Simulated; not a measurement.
## The self-interstitial O_i (6-fold void) in ZrO2 (P2_1/c) at charge −2

One charge state (−2) of a self-interstitial in ZrO2 (P2_1/c), run in a cell of 96 host atoms with 1 O put in.

Method: plane-wave PAW DFT, r2SCAN; relaxation and single points of a defect supercell at fixed charge in a uniform background.

**1. Set-up**

The cell holds 97 atoms: 32 Zr and 65 O. Its edges and angles: a = 10.304 Å, b = 10.454 Å, c = 10.658 Å, α = 90.0°, β = 99.4°, γ = 90.0°. It derives from ZrO2 (space group P2_1/c). Nearest the centre at fractional (0.042, 0.491, 0.255): O97 at 0.00 Å, Zr28 at 2.04 Å, O59 at 2.04 Å, O30 at 2.04 Å, O29 at 2.04 Å, O60 at 2.07 Å, O8 at 2.25 Å, Zr49 at 2.57 Å. The cell carries charge −2.

Known beforehand: the electronic dielectric constant, principal values (4.99, 5.46, 5.48), and the static one, principal values (17.55, 22.75, 24.92), computed on the host (DFPT, PBEsol, on the r2SCAN cell), and a cell off the functional's own equilibrium shifts the ionic part.

The cell's shortest repeat is 10.3 Å.

The run is spin-polarised, with the moment locked to 2 μB.

**2. Relaxing the atoms, r2SCAN**

Each atom starts 0.05 Å or so off its site in a random direction. Forces are taken at one point at (¼, ¼, ¼). The cell holds 2 electrons more than the neutral one, with a uniform background that keeps it neutral on the whole. The moment is locked at 2 μB to get this spin state; other moments, where tried, are runs of their own.

Input file qm2_M2.relax/input.yaml:

```yaml
crystal:
  lattice:
    - [5.15224347, 0.0, 0.0017641]
    - [0.0, 5.22701853, 0.0]
    - [-0.87177069, 0.0, 5.25741767]
  atoms:
    - { symbol: Zr, position: [0.72385629, 0.95788826, 0.79024022] }
    - { symbol: Zr, position: [0.72385629, 0.54211174, 0.29024022] }
    - { symbol: Zr, position: [0.27614371, 0.45788826, 0.70975978] }
    - { symbol: Zr, position: [0.27614371, 0.04211174, 0.20975978] }
    - { symbol: O, position: [0.06920478, 0.16631111, 0.84402482] }
    - { symbol: O, position: [0.06920478, 0.33368889, 0.34402482] }
    - { symbol: O, position: [0.55039683, 0.25737203, 0.02209313] }
    - { symbol: O, position: [0.44960317, 0.75737203, 0.47790687] }
    - { symbol: O, position: [0.55039683, 0.24262797, 0.52209313] }
    - { symbol: O, position: [0.44960317, 0.74262797, 0.97790687] }
    - { symbol: O, position: [0.93079522, 0.66631111, 0.65597518] }
    - { symbol: O, position: [0.93079522, 0.83368889, 0.15597518] }
  supercell: [2, 2, 2]
  defects:
    - { interstitial: { symbol: O, position: [0.042245, 0.490765, 0.254874] } }
total_charge: -2
basis:
  ecutwfc: 500
  xc_grid: 2
hamiltonian:
  xc: r2scan
  pseudopotentials: { kind: paw, paw: { folder: soft_1 } }
kpoints:
  mp_grid: { grid: [1, 1, 1], shift: [0.25, 0.25, 0.25] }
magnetization:
  spin_polarized: true
  initial_magnetization: 2
  spin_locking: { lock_magnetization: hard }
scf:
  occupations: { method: fixed }
  max_iter: 60
output:
  forces: true
  charged_corrections:
    epsilon: [[5.41, 0.0, 0.17], [0.0, 5.46, 0.0], [0.17, 0.0, 5.06]]
    static_epsilon: [[24.57, 0.0, 1.56], [0.0, 22.75, 0.0], [1.56, 0.0, 17.9]]
relax:
  f_tol: 0.02
  max_steps: 80
  random_displacement: { amplitude: 0.05, seed: 2528 }
checkpoint:
  write: "../qm2_M2.relax.run"
  compress: false
  write_wavefunctions: true
  write_every: 100000
```

Launch:

```sh
> dft run input.yaml --threads 32 --pin off --max-ram 56524MiB --backend cuda --events-out ev --progress --plain --runs-dir out --max-vram 78GiB
```

What it wrote:

```text
[... repeated set-up lines and file paths are left out, and long positions are rounded to six places ...]
Warning: This run holds its total moment fixed (magnetization.spin_locking.lock_magnetization: hard) and mixes its density by anderson or broyden (scf.mixing.algorithm, typed or taken by auto). Slabs  [...]
Engine: dft, aarch64-unknown-linux-gnu
[...]
Pseudopotential: Zr, paw, valence charge 12, recommended cutoff 500 eV (meta_gga), soft_1/Zr.paw
Pseudopotential: O, paw, valence charge 6, recommended cutoff 500 eV (meta_gga), soft_1/O.paw
Functional definition: r2SCAN
[...]
Crystal: 97 atoms, lattice volume = 1132.759 Å³
Basis set: ecut = 500 eV, 28759 PW (Γ), exchange–correlation on 160×160×160 points (8 copies of the dense FFT grid, shifted against one another)
Bands: 486, of which v1, the nominal top of the filled ones, is band 388 counted from 1 (387 counted from 0)
[...]
relax step   1: F+E_penalty+E_count = -171356.80005979 eV  Δ(F+E_penalty+E_count) = +0.000e0 eV  max|allowed force component| = 4.094e0 eV/Å  Δτ_max = 0.0000 Å  (15 SCF iters, dr2 threshold 1.00e-5 eV [...]
[... the SCF cycles and remarks between the steps are left out from here to the last step ...]
relax step   7: F+E_penalty+E_count = -171362.38014435 eV  Δ(F+E_penalty+E_count) = -1.617e-2 eV  max|allowed force component| = 1.796e-1 eV/Å  Δτ_max = 0.0926 Å  (8 SCF iters, dr2 threshold 9.49e-6 e [...]
relax step  10: F+E_penalty+E_count = -171362.39001509 eV  Δ(F+E_penalty+E_count) = -6.201e-4 eV  max|allowed force component| = 3.296e-2 eV/Å  Δτ_max = 0.0098 Å  (9 SCF iters, accepted)
[...]
SCF 15 converged in 8 iterations: F = -171362.390339 eV  dr2 = 5.26e-8
[...]
relax step  16: F+E_penalty+E_count = -171362.39062119 eV  Δ(F+E_penalty+E_count) = -1.724e-4 eV  max|allowed force component| = 6.136e-3 eV/Å  Δτ_max = 0.0031 Å  (8 SCF iters, accepted)
[...]
```

The job ended after 27 s (1 × NVIDIA GB200 with 32 threads of Arm Neoverse V2, shared host; peak memory 3.1 GiB; 89 s of CPU time).

The steps of the relaxation:

| step | energy less that of the first step (eV) | largest force component (eV/Å) |
| --- | --- | --- |
| 1 | 0.0000 | 4.0938 |
| 2 | -3.8786 | 1.5885 |
| 3 | -4.8887 | 1.0811 |
| 4 | -5.4072 | 0.5044 |
| 5 | -5.4976 | 0.6389 |
| 6 | -5.5639 | 0.2495 |
| 7 | -5.5801 | 0.1796 |
| 8 | -5.5878 | 0.0694 |
| 9 | -5.5893 | 0.0486 |
| 10 | -5.5900 | 0.0330 |
| 11 | -5.5902 | 0.0325 |
| 12 | -5.5904 | 0.0254 |
| 13 | -5.5903 | 0.0260 |
| 14 | -5.5904 | 0.0253 |
| 15 | -5.5903 | 0.0257 |
| 16 | -5.5906 | 0.0061 |

Relaxation steps 13, 15 were tried and not accepted.

The atoms that moved most (Å, from the sites as typed, ahead of the random displacement):

| atom | dx | dy | dz | length |
| --- | --- | --- | --- | --- |
| O29 | -0.235 | 0.425 | 0.468 | 0.674 |
| O97 | -0.085 | 0.540 | 0.125 | 0.560 |
| O30 | 0.164 | 0.314 | -0.269 | 0.444 |
| O42 | -0.078 | -0.098 | 0.245 | 0.275 |
| Zr49 | 0.180 | 0.101 | -0.036 | 0.210 |
| O60 | 0.019 | -0.151 | -0.113 | 0.189 |
| Zr27 | -0.070 | -0.090 | -0.046 | 0.123 |
| O84 | -0.065 | 0.091 | 0.002 | 0.112 |

The largest force component ends at 0.0061 eV/Å, within the tolerance of 0.02 eV/Å. The energy fell by 5.59 eV, counted from the randomly displaced start.

Neighbours of O97 at the end:

| atom | distance (Å) |
| --- | --- |
| O30 | 2.075 |
| Zr28 | 2.110 |
| Zr27 | 2.219 |
| O29 | 2.325 |
| Zr49 | 2.328 |
| O59 | 2.533 |
| O60 | 2.586 |
| O33 | 2.655 |
| O8 | 2.710 |

**3. Single point**

The relaxed structure is kept and the sampling changed to a 2×2×2 shifted mesh. This run also reports how far each state near the gap is spread, and the spin density at the nuclei.

The sampling is now a 2×2×2 shifted mesh.

Input file qm2_M2.point/input.yaml:

```yaml
crystal:
  checkpoint: "../qm2_M2.relax.run"
  host: checkpoint
total_charge: -2
basis:
  ecutwfc: 500
  xc_grid: 2
hamiltonian:
  xc: r2scan
  pseudopotentials: { kind: paw, paw: { folder: soft_1 } }
kpoints:
  mp_grid: { grid: [2, 2, 2], shift: [0.5, 0.5, 0.5] }
magnetization:
  spin_polarized: true
  initial_magnetization: 2
  spin_locking: { lock_magnetization: hard }
scf:
  occupations: { method: fermi_dirac, width: 0.01 }
  max_iter: 60
output:
  forces: true
  eigenvalues: true
  charged_corrections:
    epsilon: [[5.41, 0.0, 0.17], [0.0, 5.46, 0.0], [0.17, 0.0, 5.06]]
    static_epsilon: [[24.57, 0.0, 1.56], [0.0, 22.75, 0.0], [1.56, 0.0, 17.9]]
    defect_position: [0.042245, 0.490765, 0.254874]
  eigenstates: { localisation: true }
  populations: true
  efg: {}
checkpoint:
  read: "../qm2_M2.relax.run"
  write: "../qm2_M2.point.run"
  compress: false
  write_wavefunctions: false
  write_every: 100000
```

What it wrote:

```text
[...]
crystal.checkpoint: the structure is that of <dir>, a `relax` run, at its step 16: its result, under r2scan at a charge of -2 e; 97 atoms read, 0 with a starting moment; crystal.structure_sha256 for t [...]
Zr: output.efg is read without spin–orbit coupling, which moves field gradients at and beside such atoms by some per cent and up to a factor of two; PAW files take it under magnetization.noncollinear  [...]
[...]
Crystal: 97 atoms, lattice volume = 1132.759 Å³
Basis set: ecut = 500 eV, 28759 PW (Γ), exchange–correlation on 160×160×160 points (8 copies of the dense FFT grid, shifted against one another)
[...]
k-points: 4 of 8 (time reversal used)
[...]
SCF iter   1: F=—  HF=-171362.386295 eV  |F-HF|=—  |Δ(HF+E_count)|=         —  Δρ=4.80e-4 (↑4.80e-4 ↓2.35e-5)  dr2=2.45e-3  dr2_τ=6.10e-5  dr2_m=6.03e-4  M=2.000 μB ∫|m|=2.218 μB  β_m=1.20  ethr=3.88e [...]
[...]
SCF 1 converged in 10 iterations: F = -171362.388168 eV  dr2 = 2.42e-8
[...]
SCF converged after 10 iterations
[...]
--- Löwdin populations: 97 sites ---
[...]
spilling = 0.004197 (of n_electrons = 776.000000)
[...]
```

The job ended after 13 s (1 × NVIDIA GB200 with 32 threads; peak memory 4 GiB).

Under r2SCAN at a 2×2×2 shifted mesh the largest force component on this structure is 0.06 eV/Å.

From eigenstates.tsv, first k-point; energies on the run's zero. The participation number counts the atoms that a state is spread over, of 97; bands count from 0.

| spin | band | energy (eV) | occupation | participation | largest share on | share |
| --- | --- | --- | --- | --- | --- | --- |
| down | 381 | 9.716 | 1.00 | 44.3 | O41 | 0.05 |
| down | 382 | 9.783 | 1.00 | 50.6 | O47 | 0.04 |
| down | 383 | 9.808 | 1.00 | 44.9 | O97 | 0.06 |
| down | 384 | 9.948 | 1.00 | 20.8 | O6 | 0.07 |
| down | 385 | 9.993 | 1.00 | 21.0 | O53 | 0.07 |
| down | 386 | 10.421 | 1.00 | 5.6 | O29 | 0.33 |
| down | 387 | 12.218 | 0.00 | 3.0 | O97 | 0.48 |
| down | 388 | 14.425 | 0.00 | 60.1 | Zr63 | 0.03 |
| down | 389 | 14.534 | 0.00 | 57.5 | Zr73 | 0.04 |
| down | 390 | 14.590 | 0.00 | 57.3 | Zr49 | 0.05 |
| down | 391 | 14.694 | 0.00 | 53.2 | Zr49 | 0.05 |
| up | 383 | 9.775 | 1.00 | 40.9 | O47 | 0.05 |
| up | 384 | 9.913 | 1.00 | 21.3 | O71 | 0.07 |
| up | 385 | 9.989 | 1.00 | 21.7 | O53 | 0.07 |
| up | 386 | 10.139 | 1.00 | 7.3 | O97 | 0.24 |
| up | 387 | 10.350 | 1.00 | 6.3 | O29 | 0.31 |
| up | 388 | 14.355 | 1.00 | 54.3 | Zr63 | 0.04 |
| up | 389 | 14.479 | 0.00 | 57.9 | Zr73 | 0.04 |
| up | 390 | 14.537 | 0.00 | 60.8 | Zr49 | 0.04 |
| up | 391 | 14.646 | 0.00 | 51.5 | Zr49 | 0.05 |
| up | 392 | 14.711 | 0.00 | 49.1 | Zr87 | 0.05 |
| up | 393 | 14.730 | 0.00 | 46.5 | Zr14 | 0.05 |

Under r2SCAN at the first k-point of a 2×2×2 shifted mesh, the highest filled state is spin up, spread over 54 of 97 atoms, and the lowest empty one, 2.14 eV below it, is spin down, spread over 3 of 97 atoms.

The largest moments in the atoms' spheres: O97 0.53, O30 0.36, O59 0.04, Zr37 0.02, Zr63 0.02, Zr85 0.02 μB.

Isotropic hyperfine couplings from the contact spin densities (Fermi contact term with core polarisation, no dipolar part), the largest:

| atom | isotope | distance from the centre (Å) | contact spin density (e/Å³) | A (MHz) |
| --- | --- | --- | --- | --- |
| O97 | 17O | 0.56 | 0.774 | -34.7 |
| O30 | 17O | 2.45 | 0.633 | -28.4 |
| Zr28 | 91Zr | 1.96 | -0.281 | 8.7 |
| Zr27 | 91Zr | 2.71 | -0.210 | 6.5 |
| Zr74 | 91Zr | 3.64 | -0.196 | 6.1 |
| O59 | 17O | 2.14 | 0.103 | -4.6 |
| Zr85 | 91Zr | 6.49 | -0.137 | 4.2 |
| Zr13 | 91Zr | 5.43 | -0.131 | 4.0 |
| Zr37 | 91Zr | 7.44 | -0.131 | 4.0 |
| Zr63 | 91Zr | 6.12 | -0.121 | 3.7 |

From the caveats of place-levels on the r2SCAN run of this state at a 2×2×2 shifted mesh, each cut to its opening words:

- charge −2 (2 μB): it parts from the run at its places by a charge that spreads by about 2.4 Å along one vector (1.8 Å or more is wide), by the spins about the atoms, where the [...]
- charge −2 (2 μB): its moments are held at its close (magnetization.spin_locking), by a field of 1.069 eV a Bohr magneton, and its energy and levels are of the state that this [...]
- charge −2 (2 μB): flagged: stability check not made

**4. Outcome**

```yaml
charge: −2
total_moment: 2.00 μB, locked in the input
energy_over_the_lowest_state_of_this_charge_uncorrected: 3.23 eV
energy_gained_in_the_first_finished_relaxation_of_this_state_as_set_up: 5.59 eV, from the start as set up
largest_displacement_from_the_places_given_at_the_start: 0.67 Å
neighbours_of_o97: O 2.07, Zr 2.11, Zr 2.22, O 2.33, Zr 2.33, O 2.53, O 2.59 Å
highest_filled_state_at_the_first_k_point: spin up, spread over 54 of 97 atoms
lowest_empty_state_at_the_first_k_point: 2.14 eV below it, spin down, spread over 3 of 97 atoms
largest_moment_in_an_atom_s_sphere: 0.53 μB on O97
```

What this shows: At charge −2 the cell relaxes by 5.59 eV from its start (a figure that depends in part on that start) in its first finished relaxation; after the last one (r2SCAN) atoms stand up to 0.67 Å from the places given at the start; at the first k-point the highest filled state is spread over 54 of 97 atoms and the lowest empty one lies 2.14 eV below it. place-levels (r2SCAN) holds charge −2 at 0 μB (lowest) and 2 μB (3.17 eV over the lowest), and puts (−1/−2) at 1.23 eV (no change of the lowest state) above the valence top, with a gap of 4.16 eV. Another run of this charge, with another spin or start, lies 3.23 eV lower under r2SCAN at a 2×2×2 shifted mesh, so this is not the ground state. The energy fell by 5.591 eV from the randomly displaced start; against the sites as typed, O29 ends farthest off, by 0.67 Å. Keep in mind: r2SCAN makes the gap too small and tends to spread out bound carriers.

[Logs are printed without paths, hosts, clocks, repeated set-up lines and the standing remarks that a program may print on its own settings, such as how far it seeks lower states.]

[Hosts, paths, dates, database ids (printed as entryN), source tags and the programs' standing remarks are cut or masked in the printed files.]

[A defect's name tells the site on which it was built; relaxed atoms can leave that site.]

[For some hosts the program warned that the k-mesh of the response run may be too coarse for force constants and the static dielectric constant; such warnings are not shown here.]
